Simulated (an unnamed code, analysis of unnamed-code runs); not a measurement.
# Na2WO4 (Fd-3m), nudged elastic band: H turning about O (q = +1), part 2 of 3

How high is the barrier when H changes place in Na2WO4 (Fd-3m)? The case: H turning about O, charge +1, in a cell of 112 host atoms with 1 H put in.

unnamed code; plane-wave PAW DFT, PBEsol; nudged elastic band between two relaxed defect structures at fixed charge in a uniform background.

So far: Set-up; Relaxation of the start point, charge +1.

### 3. Relaxation of the end point, charge +1

Level of this step: plane-wave PAW DFT, PBEsol; relaxation of all atoms of a defect supercell at fixed charge in a uniform background (unnamed code).

The end point is relaxed in the same cell and settings, so that the two energies compare. Atoms more than 3.2 Å from the middle of the hop start where the first relaxation left them, the nearer ones on or close to their ideal places, with small random displacements.

File qp1_c112k1s.end/input.yaml:

```yaml
crystal:
  lattice:
    - [0.0, 9.10910604, 9.10910604]
    - [9.10910604, 0.0, 9.10910604]
    - [9.10910604, 9.10910604, 0.0]
  atoms:
    - { symbol: Na, position: [0.31291834, 0.06344435, 0.06104744] }
    - { symbol: Na, position: [0.06464224, 0.31210333, 0.05862736] }
[... 58 atom lines left out ...]
    - { symbol: W, position: [0.875, 0.375, 0.375] }
[... 1 atom line left out ...]
    - { symbol: O, position: [0.70506804, 0.43164399, 0.43164399] }
    - { symbol: O, position: [0.93164399, 0.20506804, 0.43164399] }
    - { symbol: O, position: [0.93164399, 0.43164399, 0.20506804] }
    - { symbol: O, position: [0.93164399, 0.43164399, 0.43164399] }
[... 2 atom lines left out ...]
    - { symbol: O, position: [0.69680319, 0.19522449, 0.4216497] }
[... 2 atom lines left out ...]
    - { symbol: Na, position: [0.5625, 0.3125, 0.5625] }
[... 9 atom lines left out ...]
    - { symbol: O, position: [0.69335601, 0.41993196, 0.69335601] }
[... 1 atom line left out ...]
    - { symbol: O, position: [0.69335601, 0.19335601, 0.69335601] }
[... 2 atom lines left out ...]
    - { symbol: Na, position: [0.5625, 0.5625, 0.3125] }
[... 14 atom lines left out ...]
    - { symbol: Na, position: [0.5625, 0.5625, 0.5625] }
[... 10 atom lines left out ...]
    - { symbol: H, position: [0.781749, 0.354138, 0.432057] }
total_charge: 1
basis:
  ecutwfc: 420
  xc_grid: 2
hamiltonian:
  xc: pbesol
kpoints:
  mp_grid: { grid: [1, 1, 1], shift: [0.25, 0.25, 0.25] }
scf:
  occupations: { method: fixed }
  max_iter: 120
output:
  forces: true
relax:
  f_tol: 0.02
  max_steps: 70
  random_displacement: { amplitude: 0.01, seed: 1157 }
```

Started as:

```console
dft run input.yaml --threads 32 --pin off --max-ram 84787MiB --backend cuda --events-out ev --progress --plain --runs-dir out --max-vram 78GiB
```

Numbers of over 12 decimals in the logs are rounded to 6 here.

Output:

```text
[...]
Crystal: 113 atoms, lattice volume = 1511.671 Å³
Basis set: ecut = 420 eV, 29603 PW (Γ), exchange–correlation on 180×180×180 points (8 copies of the dense FFT grid, shifted against one another)
Bands: 561, of which v1, the nominal top of the filled ones, is band 448 counted from 1 (447 counted from 0)
Symmetry: 1 space group operations
k-points: 1
[...]
SCF iter   1: F=—  HF=-247319.748327 eV  |F-HF|=—  |Δ(HF+E_count)|=         —  Δρ=1.55e-2  dr2=4.62e0  ethr=1.77e-3  ⟨swp⟩=5.0  Hψ=2035  notcnv=0  defer=110
[...]
SCF iter   2: F=—  HF=-247318.893295 eV  |F-HF|=—  |Δ(HF+E_count)|=   8.55e-1  Δρ=7.41e-3  dr2=1.03e0  ethr=5.16e-4  ⟨swp⟩=3.0  Hψ=958  notcnv=0  defer=111
[...]
SCF iter  10: F=-247318.617923 eV  HF=-247318.617923 eV  |F-HF|=1.65e-7  |Δ(HF+E_count)|=   1.41e-6  Δρ=9.59e-6  dr2=1.38e-6  ethr=1.12e-9  ⟨swp⟩=4.0  Hψ=1366  notcnv=0
[...]
- { symbol: Na, position: [0.814605, 0.059168, 0.566339] }
    - { symbol: Na, position: [0.535479, 0.310366, 0.589560] }
    - { symbol: Na, position: [0.564131, 0.057889, 0.815735] }
    - { symbol: Na, position: [0.562087, 0.061006, 0.565297] }
    - { symbol: W, position: [0.875449, 0.375572, 0.874024] }
    - { symbol: W, position: [0.749642, 0.250676, 0.748116] }
[...]
- { symbol: W, position: [0.874999, 0.877490, 0.374585] }
    - { symbol: W, position: [0.751836, 0.746682, 0.251284] }
[...]
- { symbol: Na, position: [0.812129, 0.564948, 0.565177] }
    - { symbol: Na, position: [0.563480, 0.812649, 0.562653] }
    - { symbol: Na, position: [0.562511, 0.563031, 0.812495] }
    - { symbol: Na, position: [0.557107, 0.565789, 0.566356] }
    - { symbol: W, position: [0.876469, 0.875276, 0.875156] }
    - { symbol: W, position: [0.751069, 0.751452, 0.748777] }
[...]
- { symbol: O, position: [0.920967, 0.694166, 0.692655] }
    - { symbol: O, position: [0.695010, 0.921591, 0.691291] }
    - { symbol: O, position: [0.694266, 0.695563, 0.918583] }
    - { symbol: O, position: [0.693983, 0.694360, 0.693120] }
    - { symbol: H, position: [0.701827, 0.329768, 0.421753] }
[key lines of the parts left out:]
SCF converged after 4 iterations
```

It took 16 s on 1 × NVIDIA GB200 with 32 threads of Arm Neoverse V2, shared host; peak memory 1.4 GiB.

The steps of the relaxation:

```csv
step,energy less that of the first step (eV),largest force component (eV/Å)
1,0.0000,32.4082
2,-6.4811,10.3099
3,-8.3366,4.4664
4,-9.1180,1.3140
5,-9.3993,0.9377
6,-9.6174,0.7946
7,-9.6665,0.4538
8,-9.7017,0.3254
9,-9.7723,0.4765
10,-9.8491,0.4900
11,-9.9179,0.1081
12,-9.7726,0.7253
13,-9.9395,0.0984
14,-9.9409,0.0868
15,-9.9412,0.0640
16,-9.9413,0.0548
17,-9.9418,0.0040
18,-9.9418,0.0041
```

Relaxation step 12 was tried and not accepted.

The atoms that moved most (Å, from the sites as typed, ahead of the random displacement):

```
atom      dx      dy      dz  length
H113  -0.316  -0.822  -0.950   1.296
Na72   0.226   0.000  -0.266   0.349
 O63  -0.272  -0.011  -0.204   0.341
 O69   0.179  -0.036   0.219   0.285
 O64  -0.090   0.084   0.133   0.181
 O68  -0.107  -0.092   0.075   0.160
 W61  -0.082   0.059   0.045   0.111
 O65  -0.046   0.071   0.049   0.097
```

Neighbours of H113 at the end:

```
atom  distance (Å)
 O63         1.066
 O69         1.486
Na72         2.166
 W61         2.370
 W62         2.556
 O68         2.700
Na87         2.751
 O64         2.760
```

Read from the output:

```yaml
free_energy: -247328.5597 eV
r_m_s_move_of_the_farther_half_of_the_atoms: 0.02264 Å
largest_move_from_the_ideal_geometry_of_this_structure_a_common_shift_of_the_far_atoms_taken_out: 1.308 Å
```

The relaxation gained 9.942 eV and ended with a largest force component of 0.0041 eV/Å. The end lies within 1 meV of the start.

### 4. Nudged elastic band, charge +1

3 movable images are laid between the ends on a pair-potential path, which keeps atoms from colliding in the first guess. Each image feels the true force across the path and a spring force along it. The highest image is set to climb to the top of the path.

This step: plane-wave PAW DFT, PBEsol; nudged elastic band between two relaxed defect structures at fixed charge in a uniform background.

File qp1_c112k1s.neb/input.yaml:

```yaml
crystal:
  lattice:
    - [0.0, 9.10910604, 9.10910604]
    - [9.10910604, 0.0, 9.10910604]
    - [9.10910604, 9.10910604, 0.0]
  atoms:
    - { symbol: Na, position: [0.31326626, 0.06391632, 0.06003916] }
    - { symbol: Na, position: [0.06499016, 0.31257531, 0.05761908] }
    - { symbol: Na, position: [0.06634395, 0.0600381, 0.30855427] }
    - { symbol: Na, position: [0.06328708, 0.06227432, 0.06140459] }
    - { symbol: W, position: [0.37685183, 0.37507059, 0.37422197] }
    - { symbol: W, position: [0.25250882, 0.25050067, 0.24756777] }
    - { symbol: O, position: [0.20699413, 0.43174852, 0.43129484] }
    - { symbol: O, position: [0.4332652, 0.20521744, 0.43070427] }
    - { symbol: O, position: [0.43272516, 0.4321182, 0.20440531] }
    - { symbol: O, position: [0.43421323, 0.43122578, 0.43092807] }
    - { symbol: O, position: [0.42250038, 0.19369994, 0.19018049] }
    - { symbol: O, position: [0.19481432, 0.42049653, 0.19158552] }
    - { symbol: O, position: [0.19620724, 0.19321396, 0.41751232] }
    - { symbol: O, position: [0.19337509, 0.19577029, 0.19148215] }
    - { symbol: Na, position: [0.31407257, 0.06168706, 0.56257375] }
    - { symbol: Na, position: [0.07021396, 0.30947249, 0.56271318] }
    - { symbol: Na, position: [0.06302069, 0.06170926, 0.81385442] }
    - { symbol: Na, position: [0.0675358, 0.05822374, 0.56242401] }
    - { symbol: W, position: [0.37642057, 0.37698282, 0.87139739] }
    - { symbol: W, position: [0.25004205, 0.24919071, 0.75016528] }
    - { symbol: O, position: [0.20649847, 0.432774, 0.92937233] }
    - { symbol: O, position: [0.43416147, 0.20724685, 0.92713276] }
    - { symbol: O, position: [0.43339536, 0.43409423, 0.7009364] }
    - { symbol: O, position: [0.43418709, 0.4335437, 0.92697496] }
    - { symbol: O, position: [0.4199944, 0.19204133, 0.69396723] }
    - { symbol: O, position: [0.19341141, 0.41914406, 0.69310689] }
    - { symbol: O, position: [0.19312557, 0.19315628, 0.91996182] }
    - { symbol: O, position: [0.19363344, 0.19204855, 0.69389225] }
    - { symbol: Na, position: [0.31368532, 0.56411401, 0.0602519] }
    - { symbol: Na, position: [0.06133807, 0.81352859, 0.06276347] }
    - { symbol: Na, position: [0.06914836, 0.56470154, 0.30912226] }
    - { symbol: Na, position: [0.064577, 0.56399058, 0.0601112] }
    - { symbol: W, position: [0.37340885, 0.87778931, 0.37218358] }
    - { symbol: W, position: [0.25067624, 0.7506667, 0.24805304] }
    - { symbol: O, position: [0.20366145, 0.93480789, 0.42922549] }
    - { symbol: O, position: [0.42766907, 0.70771307, 0.42742432] }
    - { symbol: O, position: [0.43105007, 0.93485263, 0.20247835] }
    - { symbol: O, position: [0.43169882, 0.93020037, 0.43128835] }
    - { symbol: O, position: [0.42059665, 0.6936933, 0.19158873] }
    - { symbol: O, position: [0.19453794, 0.92050071, 0.19147822] }
    - { symbol: O, position: [0.19343757, 0.69367365, 0.41802978] }
    - { symbol: O, position: [0.19425112, 0.69465577, 0.19065429] }
    - { symbol: Na, position: [0.3097123, 0.56239975, 0.56110473] }
    - { symbol: Na, position: [0.06410382, 0.81183275, 0.56099677] }
    - { symbol: Na, position: [0.06308905, 0.56346742, 0.81106679] }
    - { symbol: Na, position: [0.06255155, 0.56252503, 0.5619238] }
    - { symbol: W, position: [0.37557367, 0.8751332, 0.87462372] }
    - { symbol: W, position: [0.2472659, 0.75338575, 0.7518628] }
    - { symbol: O, position: [0.20568881, 0.93135801, 0.9309769] }
    - { symbol: O, position: [0.43274113, 0.70519249, 0.93092448] }
    - { symbol: O, position: [0.43256847, 0.93256605, 0.70464889] }
    - { symbol: O, position: [0.43161144, 0.93155705, 0.93205561] }
    - { symbol: O, position: [0.41715549, 0.69969513, 0.69754933] }
    - { symbol: O, position: [0.19023681, 0.92307237, 0.69453909] }
    - { symbol: O, position: [0.18989448, 0.695705, 0.9215513] }
    - { symbol: O, position: [0.1957672, 0.69463236, 0.69228514] }
    - { symbol: Na, position: [0.81196282, 0.06293033, 0.06333453] }
    - { symbol: Na, position: [0.56163857, 0.31405825, 0.06286842] }
    - { symbol: Na, position: [0.56269547, 0.06282625, 0.31167081] }
    - { symbol: Na, position: [0.56301542, 0.06295752, 0.060747] }
    - { symbol: W, position: [0.88495033, 0.37134855, 0.3740012] }
    - { symbol: W, position: [0.75150623, 0.25144251, 0.25045563] }
    - { symbol: O, position: [0.70784174, 0.4274085, 0.45867043] }
    - { symbol: O, position: [0.94041774, 0.20384017, 0.42778705] }
    - { symbol: O, position: [0.9286112, 0.43141634, 0.20693362] }
    - { symbol: O, position: [0.94809512, 0.42417765, 0.42490314] }
    - { symbol: O, position: [0.92126601, 0.19525038, 0.19275893] }
    - { symbol: O, position: [0.69532999, 0.42159506, 0.19626305] }
    - { symbol: O, position: [0.69715111, 0.19569647, 0.42064142] }
    - { symbol: O, position: [0.69358785, 0.19575478, 0.19423409] }
    - { symbol: Na, position: [0.81544491, 0.05503466, 0.56245534] }
    - { symbol: Na, position: [0.55598977, 0.30905117, 0.56654023] }
    - { symbol: Na, position: [0.56223239, 0.05803781, 0.8132227] }
    - { symbol: Na, position: [0.56351171, 0.06271506, 0.5613918] }
    - { symbol: W, position: [0.87467859, 0.37472872, 0.87315069] }
    - { symbol: W, position: [0.75241803, 0.24578792, 0.74592257] }
    - { symbol: O, position: [0.70464224, 0.43145018, 0.92865302] }
    - { symbol: O, position: [0.93077208, 0.20497955, 0.9310086] }
    - { symbol: O, position: [0.930518, 0.42969432, 0.70296926] }
    - { symbol: O, position: [0.93095125, 0.43216825, 0.92936277] }
    - { symbol: O, position: [0.92129309, 0.19101794, 0.69063689] }
    - { symbol: O, position: [0.69667541, 0.4176255, 0.66667872] }
    - { symbol: O, position: [0.69294694, 0.19985909, 0.91450001] }
    - { symbol: O, position: [0.69954221, 0.18246772, 0.69360411] }
    - { symbol: Na, position: [0.81181823, 0.56529469, 0.05801243] }
    - { symbol: Na, position: [0.5621811, 0.81263732, 0.06217534] }
    - { symbol: Na, position: [0.55677236, 0.56650127, 0.31097681] }
    - { symbol: Na, position: [0.56315389, 0.56280942, 0.06140865] }
    - { symbol: W, position: [0.87612314, 0.87531556, 0.37330349] }
    - { symbol: W, position: [0.74929283, 0.74828515, 0.25180681] }
    - { symbol: O, position: [0.70620029, 0.93256132, 0.43013142] }
    - { symbol: O, position: [0.93249972, 0.70526898, 0.4296106] }
    - { symbol: O, position: [0.93187449, 0.93255226, 0.20349618] }
    - { symbol: O, position: [0.93354531, 0.93163512, 0.42947661] }
    - { symbol: O, position: [0.9190712, 0.6900151, 0.19638215] }
    - { symbol: O, position: [0.69337767, 0.91814357, 0.19380316] }
    - { symbol: O, position: [0.69248001, 0.6906225, 0.42222017] }
    - { symbol: O, position: [0.69337735, 0.68906753, 0.19691233] }
    - { symbol: Na, position: [0.81423998, 0.56653063, 0.56011595] }
    - { symbol: Na, position: [0.56378441, 0.81586896, 0.56249917] }
    - { symbol: Na, position: [0.56183744, 0.5653321, 0.81178163] }
    - { symbol: Na, position: [0.53512047, 0.589739, 0.56481128] }
    - { symbol: W, position: [0.87513268, 0.87414133, 0.87516157] }
    - { symbol: W, position: [0.75073654, 0.74891775, 0.74896528] }
    - { symbol: O, position: [0.70519917, 0.93099611, 0.93144122] }
    - { symbol: O, position: [0.93201852, 0.70408777, 0.93265094] }
    - { symbol: O, position: [0.93274964, 0.93009047, 0.70518479] }
    - { symbol: O, position: [0.92988114, 0.93275489, 0.9316784] }
    - { symbol: O, position: [0.92063697, 0.69279148, 0.69246297] }
    - { symbol: O, position: [0.69393262, 0.91872315, 0.69184575] }
    - { symbol: O, position: [0.69366783, 0.69324928, 0.91880713] }
    - { symbol: O, position: [0.69465296, 0.69145355, 0.69238291] }
    - { symbol: H, position: [0.70149491, 0.42192013, 0.54686278] }
total_charge: 1
basis:
  ecutwfc: 420
  xc_grid: 2
hamiltonian:
  xc: pbesol
kpoints:
  mp_grid: { grid: [1, 1, 1], shift: [0.25, 0.25, 0.25] }
scf:
  occupations: { method: fixed }
  max_iter: 120
output:
  forces: true
neb:
  images: 3
  f_tol: 0.04
  climbing: true
  initial_path: idpp
  max_iterations: 45
  order_check: false
  final_atoms:
    - { symbol: Na, position: [0.31405719, 0.06189394, 0.06031438] }
    - { symbol: Na, position: [0.0675006, 0.31205542, 0.05688644] }
[... 58 atom lines left out ...]
    - { symbol: W, position: [0.8848947, 0.36994572, 0.3700531] }
[... 1 atom line left out ...]
    - { symbol: O, position: [0.70779973, 0.40633187, 0.42609066] }
    - { symbol: O, position: [0.94807128, 0.20306573, 0.42286006] }
    - { symbol: O, position: [0.94036082, 0.42820584, 0.20253936] }
    - { symbol: O, position: [0.9285362, 0.43326573, 0.4301419] }
[... 2 atom lines left out ...]
    - { symbol: O, position: [0.69665846, 0.21932001, 0.41623397] }
[... 2 atom lines left out ...]
    - { symbol: Na, position: [0.53512539, 0.31054865, 0.58834792] }
[... 9 atom lines left out ...]
    - { symbol: O, position: [0.69337446, 0.42089719, 0.68769148] }
[... 1 atom line left out ...]
    - { symbol: O, position: [0.69248882, 0.19496104, 0.68919967] }
[... 2 atom lines left out ...]
    - { symbol: Na, position: [0.55601288, 0.56861009, 0.30768968] }
[... 14 atom lines left out ...]
    - { symbol: Na, position: [0.55675358, 0.56597167, 0.56514469] }
[... 10 atom lines left out ...]
    - { symbol: H, position: [0.70147376, 0.32995066, 0.42054089] }
```

Output:

```text
[...]
Warning: neb: disabling space-group detection — the band's intermediate images generally break the endpoint symmetry, so the full k-mesh is solved, and no spatial operation symmetrises the density, except that a semilocal band can use its path's symmetry [...]
[...]
parallel-image band execution: 3 concurrent image workers
NEB image 0
[...]
Crystal: 113 atoms, lattice volume = 1511.671 Å³
Basis set: ecut = 420 eV, 29603 PW (Γ), exchange–correlation on 180×180×180 points (8 copies of the dense FFT grid, shifted against one another)
Bands: 561, of which v1, the nominal top of the filled ones, is band 448 counted from 1 (447 counted from 0)
Symmetry: 1 space group operations
k-points: 1
[...]
SCF iter   1: F=—  HF=-247329.221139 eV  |F-HF|=—  |Δ(HF+E_count)|=         —  Δρ=1.38e-2  dr2=3.34e0  ethr=1.77e-3  ⟨swp⟩=5.0  Hψ=1629  notcnv=0  defer=111
[...]
SCF iter   2: F=—  HF=-247328.695366 eV  |F-HF|=—  |Δ(HF+E_count)|=   5.26e-1  Δρ=6.58e-3  dr2=7.00e-1  ethr=3.72e-4  ⟨swp⟩=2.0  Hψ=855  notcnv=0  defer=111
[...]
SCF iter  11: F=-247328.559089 eV  HF=-247328.559089 eV  |F-HF|=1.14e-8  |Δ(HF+E_count)|=   8.17e-8  Δρ=1.59e-6  dr2=3.95e-8  ethr=1.12e-11  ⟨swp⟩=4.0  Hψ=1574  notcnv=0
SCF 1 converged in 11 iterations: F = -247328.559089 eV  dr2 = 3.95e-8
[...]
NSCF: frozen V_eff on 1 k-points
NEB image 4
[...]
SCF 2 converged in 11 iterations: F = -247328.559674 eV  dr2 = 3.52e-8
[...]
SCF 3 converged in 11 iterations: F = -247328.111474 eV  dr2 = 4.59e-8
[...]
SCF 5 converged in 11 iterations: F = -247328.046863 eV  dr2 = 3.30e-8
[...]
SCF 7 converged in 10 iterations: F = -247328.185350 eV  dr2 = 4.15e-8
[...]
SCF 9 converged in 10 iterations: F = -247328.416259 eV  dr2 = 1.43e-8
[...]
SCF 11 converged in 10 iterations: F = -247328.327140 eV  dr2 = 8.71e-9
[...]
SCF 13 converged in 11 iterations: F = -247328.453665 eV  dr2 = 1.35e-8
[...]
SCF 15 converged in 10 iterations: F = -247328.413762 eV  dr2 = 4.44e-9
[...]
SCF 17 converged in 10 iterations: F = -247328.190824 eV  dr2 = 1.16e-8
[...]
SCF 19 converged in 9 iterations: F = -247328.505682 eV  dr2 = 9.04e-8
[...]
SCF 21 converged in 8 iterations: F = -247328.438855 eV  dr2 = 2.97e-8
[...]
SCF 23 converged in 9 iterations: F = -247328.297524 eV  dr2 = 5.23e-8
[...]
SCF 25 converged in 8 iterations: F = -247328.544394 eV  dr2 = 2.92e-8
[...]
SCF 27 converged in 6 iterations: F = -247328.437153 eV  dr2 = 1.55e-8
[...]
SCF 29 converged in 7 iterations: F = -247328.296381 eV  dr2 = 5.86e-8
[...]
- { symbol: O, position: [0.193091, 0.694865, 0.692852] }
    - { symbol: Na, position: [0.810672, 0.063167, 0.062352] }
    - { symbol: Na, position: [0.563924, 0.313000, 0.060560] }
    - { symbol: Na, position: [0.562348, 0.062794, 0.312570] }
    - { symbol: Na, position: [0.562490, 0.062574, 0.060720] }
    - { symbol: W, position: [0.891600, 0.374797, 0.366046] }
    - { symbol: W, position: [0.749095, 0.254059, 0.254400] }
    - { symbol: O, position: [0.711460, 0.415765, 0.435787] }
    - { symbol: O, position: [0.949782, 0.208260, 0.420172] }
    - { symbol: O, position: [0.940940, 0.434490, 0.198954] }
    - { symbol: O, position: [0.941031, 0.434428, 0.424055] }
    - { symbol: O, position: [0.918649, 0.197010, 0.198015] }
    - { symbol: O, position: [0.695526, 0.423585, 0.192903] }
    - { symbol: O, position: [0.692691, 0.206324, 0.425770] }
    - { symbol: O, position: [0.692492, 0.194690, 0.200808] }
    - { symbol: Na, position: [0.813536, 0.056733, 0.564130] }
    - { symbol: Na, position: [0.523741, 0.309939, 0.581831] }
    - { symbol: Na, position: [0.563702, 0.059657, 0.812315] }
    - { symbol: Na, position: [0.563665, 0.059349, 0.562981] }
    - { symbol: W, position: [0.873749, 0.374917, 0.875000] }
    - { symbol: W, position: [0.749199, 0.253873, 0.741258] }
    - { symbol: O, position: [0.703820, 0.432153, 0.931370] }
    - { symbol: O, position: [0.928410, 0.205011, 0.932595] }
    - { symbol: O, position: [0.931302, 0.430921, 0.705005] }
    - { symbol: O, position: [0.931345, 0.430887, 0.931442] }
    - { symbol: O, position: [0.918787, 0.196920, 0.684946] }
    - { symbol: O, position: [0.695602, 0.423385, 0.686822] }
    - { symbol: O, position: [0.692675, 0.194525, 0.910891] }
    - { symbol: O, position: [0.692748, 0.205981, 0.674304] }
    - { symbol: Na, position: [0.813916, 0.566005, 0.055716] }
    - { symbol: Na, position: [0.563581, 0.812453, 0.060955] }
    - { symbol: Na, position: [0.557077, 0.567004, 0.309382] }
    - { symbol: Na, position: [0.562391, 0.563906, 0.060608] }
    - { symbol: W, position: [0.875420, 0.876639, 0.373381] }
    - { symbol: W, position: [0.751992, 0.748031, 0.249182] }
    - { symbol: O, position: [0.705471, 0.932961, 0.430627] }
    - { symbol: O, position: [0.932446, 0.706747, 0.430079] }
    - { symbol: O, position: [0.930906, 0.932955, 0.203589] }
    - { symbol: O, position: [0.931795, 0.934876, 0.428900] }
    - { symbol: O, position: [0.921743, 0.692192, 0.192211] }
    - { symbol: O, position: [0.693379, 0.917920, 0.193688] }
    - { symbol: O, position: [0.697307, 0.687054, 0.419310] }
    - { symbol: O, position: [0.697217, 0.687407, 0.194457] }
    - { symbol: Na, position: [0.813855, 0.565955, 0.562871] }
    - { symbol: Na, position: [0.563628, 0.812397, 0.561196] }
    - { symbol: Na, position: [0.562554, 0.564159, 0.811564] }
    - { symbol: Na, position: [0.557017, 0.566520, 0.565397] }
    - { symbol: W, position: [0.875472, 0.876588, 0.872954] }
    - { symbol: W, position: [0.750823, 0.750157, 0.748713] }
    - { symbol: O, position: [0.705526, 0.932853, 0.929379] }
    - { symbol: O, position: [0.932566, 0.706700, 0.928996] }
    - { symbol: O, position: [0.931841, 0.934881, 0.702808] }
    - { symbol: O, position: [0.930905, 0.932889, 0.930996] }
    - { symbol: O, position: [0.920786, 0.693501, 0.692063] }
    - { symbol: O, position: [0.694374, 0.920184, 0.691988] }
    - { symbol: O, position: [0.694043, 0.693667, 0.918515] }
    - { symbol: O, position: [0.694024, 0.693804, 0.692052] }
    - { symbol: H, position: [0.706029, 0.328460, 0.481977] }
```

Elapsed: 19 s, on 1 × NVIDIA GB200 with 32 threads; peak memory 3 GiB; 79 s of CPU time.

(Continued in part 3 of 3.)

[Logs are printed without paths, hosts, clocks, repeated set-up lines and the standing remarks that a program may print on its own settings, such as how far it seeks lower states.]

[Hosts, paths, dates, database ids (printed as entryN), source tags and the programs' standing remarks are cut or masked in the printed files.]
